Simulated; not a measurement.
Computed results, one entry a study.

```
! title: Collinear magnetic orders of Pd in P6_3/mmc, not its usual structure
! method: PBEsol; plane-wave spin-polarised DFT, collinear, default PAW files, self-consistent single point (and 1 further level or step)
! program: unnamed code
! settings of one run: cutoff 420 eV, 18×18×6 k-mesh, Fermi-Dirac occupations, smearing width 0.1 eV, search for lower states off, start orbitals atoms
! cost: 2 runs, 55 s in all on 2 threads of Arm Neoverse V2, shared host (the runs of this entry)
! notes: This is not the structure that Pd takes at ambient pressure and room temperature (fcc); it is a model or a phase of other conditions. The program’s warnings: seeded moment not kept. Functional: PBEsol. The cell is a computed entry of a database, at its computed volume; whether it is the phase that this substance takes at low temperature was not checked, so the results belong to this structure alone. The program’s own search for lower states was off in the run that this rests on.
! lowest state found: non-magnetic
! starts that kept a moment: 0 of 2
CELL_PARAMETERS angstrom
2.76256 0.00000 0.00000
-1.38128 2.39245 0.00000
0.00000 0.00000 9.11839
ATOMIC_POSITIONS crystal
Pd 0.00000 0.00000 0.00000
Pd 0.33333 0.66667 0.25000
Pd 0.00000 0.00000 0.50000
Pd 0.66667 0.33333 0.75000
```

[Logs and program files are shortened in this print: banners, set-up blocks, solver, clock and traceback lines can be left out without a mark of their own.]

[Logs are printed without paths, hosts, clocks, repeated set-up lines and the standing remarks that a program may print on its own settings, such as how far it seeks lower states.]

[Hosts, paths, dates, database ids (printed as entryN), source tags and the programs' standing remarks are cut or masked in the printed files.]

[Where a cell is said to come from a database of computed structures, the database is the Materials Project.]
